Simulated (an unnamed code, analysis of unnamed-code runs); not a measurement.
## H centre (neutral interstitial F) in BaF2: hyperfine coupling against experiment

How near does this set-up come to the measured hyperfine coupling? Subject: H centre (neutral interstitial F) in BaF2. Set-up: r2SCAN, 96-site cell, r2SCAN lattice, 500 eV, k: the single point 1/4 1/4 1/4 then 2x2x2 shifted 0.5 0.5 0.5. The model is a cell of 96 host atoms with 1 F put in. The isotropic coupling follows from the spin density at the nucleus, the nuclear g-factor and the total spin. A meta-GGA costs about twice a GGA and mends lattice constants and part of the gap.

Measured beforehand: 19F on the interstitial side, contact part, printed as 265 G: 742.7 MHz, by EPR (spin resonance) (quoted in “Geometry and charge distribution of H centres in the fluorite structure”, 1981, S Parker, K S Song, C R A Catlow and A M Stoneham, quoting earlier work (1974)). 19F on the lattice side, contact part, printed as 246 G: 689.4 MHz, by EPR (spin resonance) (quoted in “Geometry and charge distribution of H centres in the fluorite structure”, 1981, S Parker, K S Song, C R A Catlow and A M Stoneham, quoting earlier work (1974)). The calculation is set beside it at the end.

Program: the unnamed code. Level of theory: plane-wave PAW DFT, r2SCAN; relaxation of all atoms of a defect supercell. Results are calculated unless marked as measured.

## (1) The starting structure

The cell holds 97 atoms: 32 Ba and 65 F. Cell: a = 12.389 Å, b = 12.389 Å, c = 12.389 Å, α = 90.0°, β = 90.0°, γ = 90.0°. It derives from BaF2 (space group Fm-3m). Nearest the centre at fractional (0.338, 0.338, 0.338): F97 at 0.80 Å, F12 at 1.15 Å, Ba27 at 2.53 Å, Ba16 at 2.53 Å, Ba50 at 2.53 Å, F6 at 2.72 Å, F7 at 2.72 Å, F8 at 2.72 Å.

The host's primitive cell comes from a first run (plane-wave PAW DFT, r2SCAN; relaxation of the host's cell and atoms): vectors of 4.380, 4.380 and 4.380 Å. That is 19.81 Å³ an atom, 0.3 % under the diffraction cell's volume. The supercell is built on it.

## (2) Relaxation, charge 0

Every later number rests on the structure around the defect, so the atoms are relaxed at the host's lattice first.

relax/input.yaml reads:

```yaml
relax:
  f_tol: 0.02
  max_steps: 80
  escape_saddle: false
crystal:
  lattice:
    - [12.38923603, 0.0, 0.0]
    - [0.0, 12.38923603, 0.0]
    - [0.0, 0.0, 12.38923603]
  atoms:
    - { symbol: Ba, position: [0.0, 0.0, 0.0] }
    - { symbol: Ba, position: [0.0, 0.25, 0.25] }
    - { symbol: Ba, position: [0.25, 0.0, 0.25] }
    - { symbol: Ba, position: [0.25, 0.25, 0.0] }
    - { symbol: F, position: [0.125, 0.125, 0.125] }
    - { symbol: F, position: [0.125, 0.375, 0.375] }
    - { symbol: F, position: [0.375, 0.125, 0.375] }
    - { symbol: F, position: [0.375, 0.375, 0.125] }
    - { symbol: F, position: [0.125, 0.125, 0.375] }
    - { symbol: F, position: [0.125, 0.375, 0.125] }
    - { symbol: F, position: [0.375, 0.125, 0.125] }
    - { symbol: F, position: [0.391312547, 0.391312547, 0.391312547] }
[... 3 atom lines left out ...]
    - { symbol: Ba, position: [0.25, 0.25, 0.5] }
    - { symbol: F, position: [0.125, 0.125, 0.625] }
[... 2 atom lines left out ...]
    - { symbol: F, position: [0.375, 0.375, 0.625] }
[... 1 atom line left out ...]
    - { symbol: F, position: [0.125, 0.375, 0.625] }
    - { symbol: F, position: [0.375, 0.125, 0.625] }
[... 3 atom lines left out ...]
    - { symbol: Ba, position: [0.25, 0.5, 0.25] }
[... 1 atom line left out ...]
    - { symbol: F, position: [0.125, 0.625, 0.125] }
[... 1 atom line left out ...]
    - { symbol: F, position: [0.375, 0.625, 0.375] }
[... 1 atom line left out ...]
    - { symbol: F, position: [0.125, 0.625, 0.375] }
[... 1 atom line left out ...]
    - { symbol: F, position: [0.375, 0.625, 0.125] }
    - { symbol: F, position: [0.375, 0.875, 0.375] }
    - { symbol: Ba, position: [0.0, 0.5, 0.5] }
[... 1 atom line left out ...]
    - { symbol: Ba, position: [0.25, 0.5, 0.75] }
    - { symbol: Ba, position: [0.25, 0.75, 0.5] }
    - { symbol: F, position: [0.125, 0.625, 0.625] }
[... 5 atom lines left out ...]
    - { symbol: F, position: [0.375, 0.625, 0.625] }
[... 2 atom lines left out ...]
    - { symbol: Ba, position: [0.5, 0.25, 0.25] }
[... 2 atom lines left out ...]
    - { symbol: F, position: [0.625, 0.125, 0.125] }
    - { symbol: F, position: [0.625, 0.375, 0.375] }
[... 2 atom lines left out ...]
    - { symbol: F, position: [0.625, 0.125, 0.375] }
    - { symbol: F, position: [0.625, 0.375, 0.125] }
[... 1 atom line left out ...]
    - { symbol: F, position: [0.875, 0.375, 0.375] }
    - { symbol: Ba, position: [0.5, 0.0, 0.5] }
    - { symbol: Ba, position: [0.5, 0.25, 0.75] }
[... 1 atom line left out ...]
    - { symbol: Ba, position: [0.75, 0.25, 0.5] }
    - { symbol: F, position: [0.625, 0.125, 0.625] }
[... 4 atom lines left out ...]
    - { symbol: F, position: [0.625, 0.375, 0.625] }
[... 2 atom lines left out ...]
    - { symbol: Ba, position: [0.5, 0.5, 0.0] }
    - { symbol: Ba, position: [0.5, 0.75, 0.25] }
    - { symbol: Ba, position: [0.75, 0.5, 0.25] }
[... 1 atom line left out ...]
    - { symbol: F, position: [0.625, 0.625, 0.125] }
[... 3 atom lines left out ...]
    - { symbol: F, position: [0.625, 0.625, 0.375] }
[... 3 atom lines left out ...]
    - { symbol: Ba, position: [0.5, 0.5, 0.5] }
[... 11 atom lines left out ...]
    - { symbol: F, position: [0.300504, 0.300504, 0.300504] }
basis:
  ecutwfc: 500
  xc_grid: 2
hamiltonian:
  xc: r2scan
kpoints:
  mp_grid: { grid: [1, 1, 1], shift: [0.25, 0.25, 0.25] }
magnetization:
  spin_polarized: true
  initial_magnetization: 1
  spin_locking: { lock_magnetization: hard }
scf:
  occupations: { method: fermi_dirac, width: 0.01 }
  max_iter: 120
output:
  forces: true
checkpoint:
  write: "../relax.run"
  compress: false
  write_wavefunctions: true
  write_every: 100000
```

Run with:

```
dft run input.yaml --threads 4 --pin off --max-ram 14131MiB --backend cpu --events-out ev --progress --plain --runs-dir out
```

Numbers of over 12 decimals in the logs are rounded to 6 here.

What it wrote:

```text
[... repeated set-up lines and file paths are left out, and long positions are rounded to six places ...]
Warning: This run holds its total moment fixed (magnetization.spin_locking.lock_magnetization: hard) and mixes its density by anderson or broyden (scf.mixing.algorithm, typed or taken by auto). [...]
Engine: dft, aarch64-unknown-linux-gnu
Pseudopotentials: kind: paw
Pseudopotential: Ba, paw, valence charge 10, recommended cutoff 500 eV (meta_gga), Ba.paw
Pseudopotential: F, paw, valence charge 7, recommended cutoff 500 eV (meta_gga), F.paw
Functional definition: r2SCAN
  parameter k0 = 0.174
  parameter k1 = 0.065
  parameter a1 = 4.9479
  exchange = r2scan_x(k0 = k0, k1 = k1, a1 = a1)
  correlation = r2scan_c
Crystal: 97 atoms, lattice volume = 1901.663 Å³
Basis set: ecut = 500 eV, 48489 PW (Γ), exchange–correlation on 192×192×192 points (8 copies of the dense FFT grid, shifted against one another)
Bands: 485, of which v1, the nominal top of the filled ones, is band 388 counted from 1 (387 counted from 0)
Symmetry: 6 space group operations
Space group: R3m (ITA 160), of the structure as read, at distance tolerance 1.2e-4 Å
Magnetic group: BNS 160.65 (UNI 1295), of the structure as read, at distance tolerance 1.2e-4 Å
k-points: 1
Non-local potential: Ba, projectors of the file, l = 0: 3, l = 1: 2, l = 2: 2, l = 3: 2
Non-local potential: F, projectors of the file, l = 0: 2, l = 1: 2, l = 2: 1
PAW form: soft (Blöchl's): semilocal exchange-correlation on the pseudo side does not see the compensation charge
PAW frozen core: Ba, regenerated for the run's functional (the file was generated under x = pbe(κ = 0.804, μ = 0.219515), c = pbe(β = 0.066725))
PAW frozen core: F, regenerated for the run's functional (the file was generated under x = pbe(κ = 0.804, μ = 0.219515), c = pbe(β = 0.066725))
PAW one-centre angular grid: Ba, 302 points (default); XC on 160 Gauss nodes
PAW one-centre angular grid: F, 302 points (default); XC on 160 Gauss nodes
Initial density: superposition of atomic densities (chi_scale 0.1, normalization cell, long waves kept (reshape's long-wave potential 0.34 eV rms))
Starting moments: Σ|m| = 1 μB on 97 of 97 sites
Initial wavefunctions: pseudopotential atomic-orbital guess
Functional: x = r2scan, c = r2scan; τ floored in thin density (d = 2e-4 eV/Å³)
SCF iter   1: F=—  HF=-243778.719086 eV  |F-HF|=—  |Δ(HF+E_count)|=         —  Δρ=6.18e-2 (↑5.92e-2 ↓6.18e-2)  dr2=2.49e2  dr2_τ=7.24e-1  dr2_m=9.75e-1  M=1.000 μB ∫|m|=1.141 μB  β_m=1.20  ethr=3.10e-3  ⟨swp⟩=7.0  Hψ=4474  notcnv=0  defer=134
preconditioner: auto → Resta (q_TF=auto, 2.349 Å⁻¹)  ε∞=4.2  [insulator: Δε(μ)=1.103 eV  Ē_g=11.550 eV  σ=0.010 eV  W_gap=1.00  n_scr=436 (ndim 8)  ℏωp=20.5 eV  f_vac=0.000  D(μ)=0.00/eV (n_scr^D=0)  ε∞_Penn≈4.2]
spin=Collinear: Resta preconditioning applied to the charge; magnetization (m = ρ↑ − ρ↓) channel mixes plain (no charge-response kernel on spin).
SCF iter   2: F=—  HF=-243722.977489 eV  |F-HF|=—  |Δ(HF+E_count)|=    5.57e1  Δρ=2.04e-2 (↑2.01e-2 ↓2.04e-2)  dr2=5.16e1  dr2_τ=7.69e-1  dr2_m=9.12e-3  M=1.000 μB ∫|m|=1.356 μB  β_m=1.20  ethr=3.10e-3  ⟨swp⟩=5.0  Hψ=2081  notcnv=0  defer=177  κ⁻¹=1.0e0(r=1)
SCF iter   3: F=—  HF=-243712.234664 eV  |F-HF|=—  |Δ(HF+E_count)|=    1.07e1  Δρ=1.05e-2 (↑1.04e-2 ↓1.05e-2)  dr2=1.74e1  dr2_τ=3.64e-2  dr2_m=1.87e-2  M=1.000 μB ∫|m|=1.224 μB  β_m=1.20  ethr=3.10e-3  ⟨swp⟩=3.0  Hψ=1696  notcnv=0  defer=180  κ⁻¹=2.5e-2(r=2)
SCF iter   4: F=—  HF=-243709.541747 eV  |F-HF|=—  |Δ(HF+E_count)|=    2.69e0  Δρ=5.48e-3 (↑5.48e-3 ↓5.18e-3)  dr2=3.72e0  dr2_τ=2.28e-2  dr2_m=2.05e-2  M=1.000 μB ∫|m|=1.141 μB  β_m=1.20  ethr=2.24e-3  ⟨swp⟩=3.0  Hψ=1845  notcnv=0  defer=186  κ⁻¹=1.0e-2(r=3)
SCF iter   5: F=—  HF=-243708.945174 eV  |F-HF|=—  |Δ(HF+E_count)|=   5.97e-1  Δρ=3.13e-3 (↑2.81e-3 ↓3.13e-3)  dr2=5.62e-1  dr2_τ=1.06e-2  dr2_m=9.89e-3  M=1.000 μB ∫|m|=1.136 μB  β_m=1.20  ethr=4.81e-4  ⟨swp⟩=4.5  Hψ=1916  notcnv=0  defer=186  κ⁻¹=1.0e-3(r=4)
SCF iter   6: F=—  HF=-243709.117987 eV  |F-HF|=—  |Δ(HF+E_count)|=   1.73e-1  Δρ=1.86e-3 (↑1.86e-3 ↓1.82e-3)  dr2=2.27e-1  dr2_τ=3.45e-3  dr2_m=6.13e-3  M=1.000 μB ∫|m|=1.124 μB  β_m=1.20  ethr=7.25e-5  ⟨swp⟩=3.0  Hψ=1903  notcnv=0  defer=186  κ⁻¹=7.4e-4(r=5)
SCF iter   7: F=—  HF=-243709.244948 eV  |F-HF|=—  |Δ(HF+E_count)|=   1.27e-1  Δρ=1.52e-3 (↑9.22e-4 ↓1.52e-3)  dr2=9.78e-2  dr2_τ=1.53e-3  dr2_m=4.53e-3  M=1.000 μB ∫|m|=1.122 μB  β_m=1.20  ethr=2.93e-5  ⟨swp⟩=4.5  Hψ=1553  notcnv=0  defer=186  κ⁻¹=1.8e-4(r=6)
SCF iter   8: F=—  HF=-243709.277469 eV  |F-HF|=—  |Δ(HF+E_count)|=   3.25e-2  Δρ=5.27e-4 (↑5.27e-4 ↓4.45e-4)  dr2=1.91e-2  dr2_τ=2.88e-4  dr2_m=6.26e-4  M=1.000 μB ∫|m|=1.124 μB  β_m=1.20  ethr=1.26e-5  ⟨swp⟩=5.0  Hψ=1554  notcnv=0  defer=186  κ⁻¹=1.3e-4(r=7)
SCF iter   9: F=—  HF=-243709.294353 eV  |F-HF|=—  |Δ(HF+E_count)|=   1.69e-2  Δρ=3.61e-4 (↑3.13e-4 ↓3.61e-4)  dr2=4.98e-3  dr2_τ=1.95e-4  dr2_m=6.93e-5  M=1.000 μB ∫|m|=1.120 μB  β_m=1.20  ethr=2.46e-6  ⟨swp⟩=4.5  Hψ=1583  notcnv=0  defer=186  κ⁻¹=9.0e-6(r=8)
SCF iter  10: F=—  HF=-243709.299487 eV  |F-HF|=—  |Δ(HF+E_count)|=   5.13e-3  Δρ=1.71e-4 (↑1.71e-4 ↓1.64e-4)  dr2=1.41e-3  dr2_τ=4.67e-5  dr2_m=8.67e-6  M=1.000 μB ∫|m|=1.119 μB  β_m=1.20  ethr=6.42e-7  ⟨swp⟩=2.0  Hψ=1722  notcnv=0  defer=186  κ⁻¹=3.1e-5(r=8)
SCF iter  11: F=—  HF=-243709.301476 eV  |F-HF|=—  |Δ(HF+E_count)|=   1.99e-3  Δρ=8.33e-5 (↑8.33e-5 ↓7.81e-5)  dr2=3.00e-4  dr2_τ=9.59e-6  dr2_m=3.68e-6  M=1.000 μB ∫|m|=1.119 μB  β_m=1.20  ethr=1.82e-7  ⟨swp⟩=2.0  Hψ=1536  notcnv=0  defer=186  κ⁻¹=2.0e-5(r=8)
SCF iter  12: F=—  HF=-243709.302141 eV  |F-HF|=—  |Δ(HF+E_count)|=   6.65e-4  Δρ=2.60e-5 (↑2.59e-5 ↓2.60e-5)  dr2=2.99e-5  dr2_τ=1.38e-6  dr2_m=5.56e-7  M=1.000 μB ∫|m|=1.119 μB  β_m=1.20  ethr=3.87e-8  ⟨swp⟩=2.0  Hψ=1568  notcnv=0  defer=186  κ⁻¹=2.7e-5(r=8)
SCF iter  13: F=—  HF=-243709.302177 eV  |F-HF|=—  |Δ(HF+E_count)|=   3.52e-5  Δρ=1.71e-5 (↑1.71e-5 ↓1.69e-5)  dr2=1.15e-5  dr2_τ=7.48e-7  dr2_m=3.94e-8  M=1.000 μB ∫|m|=1.119 μB  β_m=1.20  ethr=1.29e-9  ⟨swp⟩=3.0  Hψ=2488  notcnv=0  κ⁻¹=1.5e-5(r=8)
SCF iter  14: F=-243709.302195 eV  HF=-243709.302191 eV  |F-HF|=3.36e-6  |Δ(HF+E_count)|=   1.47e-5  Δρ=6.86e-6 (↑6.56e-6 ↓6.86e-6)  dr2=1.63e-6  dr2_τ=1.12e-7  dr2_m=4.17e-8  M=1.000 μB ∫|m|=1.119 μB  ethr=1.29e-9  ⟨swp⟩=3.0  Hψ=2528  notcnv=0
SCF 1 converged in 14 iterations: F = -243709.302195 eV  dr2 = 1.63e-6
  greatest PAW one-centre occupation: 0.950 electrons in one spin orbital (limit 2), on the Ba atom at site 84 (counted from 0), in its partial waves of l = 0
relax step   1: F+E_penalty+E_count = -243709.30219470 eV  Δ(F+E_penalty+E_count) = +0.000e0 eV  max|allowed force component| = 1.011e0 eV/Å  Δτ_max = 0.0000 Å  (14 SCF iters, dr2 threshold 1.00e-5 eV, accepted)
[... the SCF cycles and remarks between the steps are left out from here to the last step ...]
relax step   2: F+E_penalty+E_count = -243709.50526747 eV  Δ(F+E_penalty+E_count) = -2.031e-1 eV  max|allowed force component| = 5.427e-1 eV/Å  Δτ_max = 0.1900 Å  (9 SCF iters, dr2 threshold 6.39e-5 eV, accepted)
relax step   3: F+E_penalty+E_count = -243709.75909038 eV  Δ(F+E_penalty+E_count) = -2.538e-1 eV  max|allowed force component| = 1.507e-1 eV/Å  Δτ_max = 0.2000 Å  (9 SCF iters, dr2 threshold 1.84e-5 eV, accepted)
relax step   4: F+E_penalty+E_count = -243709.77945176 eV  Δ(F+E_penalty+E_count) = -2.036e-2 eV  max|allowed force component| = 8.616e-2 eV/Å  Δτ_max = 0.1324 Å  (10 SCF iters, dr2 threshold 1.75e-6 eV, accepted)
relax step   5: F+E_penalty+E_count = -243709.77945952 eV  Δ(F+E_penalty+E_count) = -7.764e-6 eV  max|allowed force component| = 1.091e-1 eV/Å  Δτ_max = 0.0262 Å  (10 SCF iters, dr2 threshold 5.73e-7 eV, accepted)
relax step   6: F+E_penalty+E_count = -243709.78638605 eV  Δ(F+E_penalty+E_count) = -6.927e-3 eV  max|allowed force component| = 1.573e-2 eV/Å  Δτ_max = 0.0130 Å  (8 SCF iters, dr2 threshold 3.89e-6 eV, accepted)
iter 1 solved again at ethr=9.33e-11 eV; its pass at ethr=3.10e-3 eV (dr2=7.23e-7 eV) is discarded
SCF iter   1: F=—  HF=-243709.786386 eV  |F-HF|=—  |Δ(HF+E_count)|=         —  Δρ=4.67e-6 (↑4.15e-6 ↓4.67e-6)  dr2=7.23e-7  dr2_τ=2.95e-8  dr2_m=1.95e-8  M=1.000 μB ∫|m|=1.117 μB  β_m=1.20  ethr=9.33e-11  ⟨swp⟩=1.0  Hψ=2692  notcnv=0  defer=186
SCF iter   2: F=—  HF=-243709.786386 eV  |F-HF|=—  |Δ(HF+E_count)|=   1.92e-7  Δρ=3.03e-6 (↑3.03e-6 ↓3.00e-6)  dr2=3.91e-7  dr2_τ=1.22e-8  dr2_m=2.33e-10  M=1.000 μB ∫|m|=1.117 μB  β_m=1.20  ethr=9.33e-11  ⟨swp⟩=2.0  Hψ=1149  notcnv=0  defer=186  κ⁻¹=1.0e0(r=1)
SCF iter   3: F=—  HF=-243709.786386 eV  |F-HF|=—  |Δ(HF+E_count)|=   2.49e-7  Δρ=1.70e-6 (↑1.30e-6 ↓1.70e-6)  dr2=1.23e-7  dr2_τ=3.13e-9  dr2_m=4.02e-9  M=1.000 μB ∫|m|=1.117 μB  β_m=1.20  ethr=5.04e-11  ⟨swp⟩=2.0  Hψ=1149  notcnv=0  defer=186  κ⁻¹=9.5e-2(r=2)
SCF iter   4: F=-243709.786386 eV  HF=-243709.786386 eV  |F-HF|=3.42e-8  |Δ(HF+E_count)|=   5.21e-8  Δρ=8.51e-7 (↑8.51e-7 ↓7.29e-7)  dr2=4.32e-8  dr2_τ=7.96e-10  dr2_m=9.82e-10  M=1.000 μB ∫|m|=1.117 μB  ethr=1.29e-11  ⟨swp⟩=3.0  Hψ=2307  notcnv=0
SCF 7 converged in 4 iterations: F = -243709.786386 eV  dr2 = 4.32e-8
relax step   7: F+E_penalty+E_count = -243709.78638622 eV  Δ(F+E_penalty+E_count) = -1.709e-7 eV  max|allowed force component| = 1.591e-2 eV/Å  Δτ_max = 0.0000 Å  (4 SCF iters, accepted)
NSCF: frozen V_eff on 1 k-points
the band table was solved once a step of the walk had ended and its energy, with any forces and stress, was formed, with the checks that follow a solve (3679 applications of the Hamiltonian). They found nothing against the state; [...]
iter 1 solved again at ethr=5.57e-12 eV; its pass at ethr=3.10e-3 eV (dr2=4.31e-8 eV) is discarded
SCF iter   1: F=—  HF=-243709.786386 eV  |F-HF|=—  |Δ(HF+E_count)|=         —  Δρ=8.51e-7 (↑8.51e-7 ↓7.29e-7)  dr2=4.32e-8  dr2_τ=7.95e-10  dr2_m=9.81e-10  M=1.000 μB ∫|m|=1.117 μB  β_m=1.20  ethr=5.57e-12  ⟨swp⟩=3.0  Hψ=3448  notcnv=0
SCF iter   2: F=-243709.786386 eV  HF=-243709.786386 eV  |F-HF|=2.15e-8  |Δ(HF+E_count)|=   1.66e-8  Δρ=6.56e-7 (↑5.62e-7 ↓6.56e-7)  dr2=2.72e-8  dr2_τ=4.43e-10  dr2_m=6.81e-10  M=1.000 μB ∫|m|=1.117 μB  ethr=5.57e-12  ⟨swp⟩=3.0  Hψ=1760  notcnv=0
SCF 8 converged in 2 iterations: F = -243709.786386 eV  dr2 = 2.72e-8
NSCF: frozen V_eff on 1 k-points
the band table was solved once a step of the walk had ended and its energy, with any forces and stress, was formed, with the checks that follow a solve (2641 applications of the Hamiltonian). They found nothing against the state; [...]
SCF converged after 2 iterations
Stability not checked: this state was not tested for a lower state beside it, because the mixer in use, unlike msr1, does not test its closes by its own steps (another_mixer; see scf.mixing.algorithm and scf.lower_state_search)
Magnetization: 1.0000 μB (388.0000 up, 387.0000 down)
Absolute magnetization: 1.1194 μB (∫|ρ↑−ρ↓|, with the PAW one-centre terms)
Spin contamination: 0.0050 ħ² per cell (⟨S²⟩ above its minimum at these occupations)
Per-site moments (μB) at R_I (Å): [(0.000160943, 1.105303), (-0.000111466, 1.106055), (-0.000111466, 1.106055), [... 94 left out ...]
Free energy (F): -243709.786386 eV
Harris-Foulkes:  -243709.786386 eV  (|F-HF|=2.15e-8)
Internal energy: -243709.786386 eV  (E = F + TS)
E sigma→0 (E₀):  -243709.786386 eV
Fermi energy:    3.337463 (↑ 6.590805, ↓ 3.337201) eV
--- Per-component energies (eV) ---
  E_band       = -3837.086274
  E_kinetic    = 18990.701212
  E_local      = -50243.797779  (includes V_loc(G=0)·N_el)
  E_nonlocal   = 6506.864375
  E_hartree    = 19061.122576
  E_xc         = -10253.578266
  E_vxc        = -12387.717494  (∫ρ·V_xc dr)
  E_paw        = -181234.900920  (= ΣΔE_a)
  E_vpaw       = -5623.546890  (= ΣTr[D̂ρ^β])
  E_aug_tail   = 0.067840  (compensation charges beyond the density's cutoff)
  E_vtau       = 798.097752  (kinetic-family band-sum trace: ∫τ·v_τ [+ j·A + Jᵃ·Aᵃ] dr)
  E_ewald      = -46536.478283
  E_core_change = 0.212860  (= ΣΔE_core)
  E_smearing   = -0.000000  (= −TS)
  E_closure    = -0.000000  (closes the sum)
  Σ components = -243709.786386   (vs F -243709.786386, Δ=0.00e0)
--- Forces (eV/Å), atoms counted from 1 ---
  atom   1  Ba     0.00602770     0.00602770     0.00602770
  atom   2  Ba     0.01310509     0.00715044     0.00715044
  [... 3 atoms left out ...]
  atom   6  F     -0.00765795     0.00727757     0.00727757
  atom   7  F      0.00727757    -0.00765795     0.00727757
  atom   8  F      0.00727757     0.00727757    -0.00765795
  [... 3 atoms left out ...]
  atom  12  F      0.00396725     0.00396725     0.00396725
  [... 3 atoms left out ...]
  atom  16  Ba     0.01142897     0.01142897    -0.01615502
  [... 10 atoms left out ...]
  atom  27  Ba     0.01142897    -0.01615502     0.01142897
  [... 3 atoms left out ...]
  atom  31  F     -0.00223014     0.00812934    -0.00223014
  [... 18 atoms left out ...]
  atom  50  Ba    -0.01615502     0.01142897     0.01142897
  [... 34 atoms left out ...]
  atom  85  Ba    -0.00817684    -0.00817684    -0.00817684
  [... 11 atoms left out ...]
  atom  97  F     -0.00601222    -0.00601222    -0.00601222
  max |Σ_I F_I| component: 2.20e-2 eV/Å
--- Band table (eV) ---
  k-point 0 ↑: bands = ["-20.9129", "-20.7956", "-20.7234", "-20.7234", [... 477 left out ...] "13.4880", "13.5111", "13.5345", "13.5345"]
  k-point 0 ↓: bands = ["-20.8339", "-20.7703", "-20.7235", "-20.7235", [... 477 left out ...] "13.4929", "13.5132", "13.5355", "13.5355"]
--- Relaxed structure (7 steps of the walk, 7 accepted, 0 SCFs on fresh bases) ---
  F+E_penalty+E_count = -243709.78638622 eV   max|allowed force component| = 1.591e-2 eV/Å
  atoms:
    - { symbol: Ba, position: [0.001625, 0.001625, 0.001625] }
    - { symbol: Ba, position: [0.002351, 0.252084, 0.252084] }
    [... 3 atoms left out ...]
    - { symbol: F, position: [0.118541, 0.381196, 0.381196] }
    - { symbol: F, position: [0.381196, 0.118541, 0.381196] }
    - { symbol: F, position: [0.381196, 0.381196, 0.118541] }
    [... 3 atoms left out ...]
    - { symbol: F, position: [0.372454, 0.372454, 0.372454] }
    [... 3 atoms left out ...]
    - { symbol: Ba, position: [0.245817, 0.245817, 0.501437] }
    [... 10 atoms left out ...]
    - { symbol: Ba, position: [0.245817, 0.501437, 0.245817] }
    [... 3 atoms left out ...]
    - { symbol: F, position: [0.375023, 0.619702, 0.375023] }
    [... 18 atoms left out ...]
    - { symbol: Ba, position: [0.501437, 0.245817, 0.245817] }
    [... 34 atoms left out ...]
    - { symbol: Ba, position: [0.502870, 0.502870, 0.502870] }
    [... 11 atoms left out ...]
    - { symbol: F, position: [0.279076, 0.279076, 0.279076] }
```

Run time: 25 min. Hardware: 4 threads of Arm Neoverse V1, shared host; peak memory 11 GiB.

(Continued in part 2 of 2.)

[Logs are printed without paths, hosts, clocks, repeated set-up lines and the standing remarks that a program may print on its own settings, such as how far it seeks lower states.]

[Hosts, paths, dates, database ids (printed as entryN), source tags and the programs' standing remarks are cut or masked in the printed files.]

[For some hosts the program warned that the k-mesh of the response run may be too coarse for force constants and the static dielectric constant; such warnings are not shown here.]
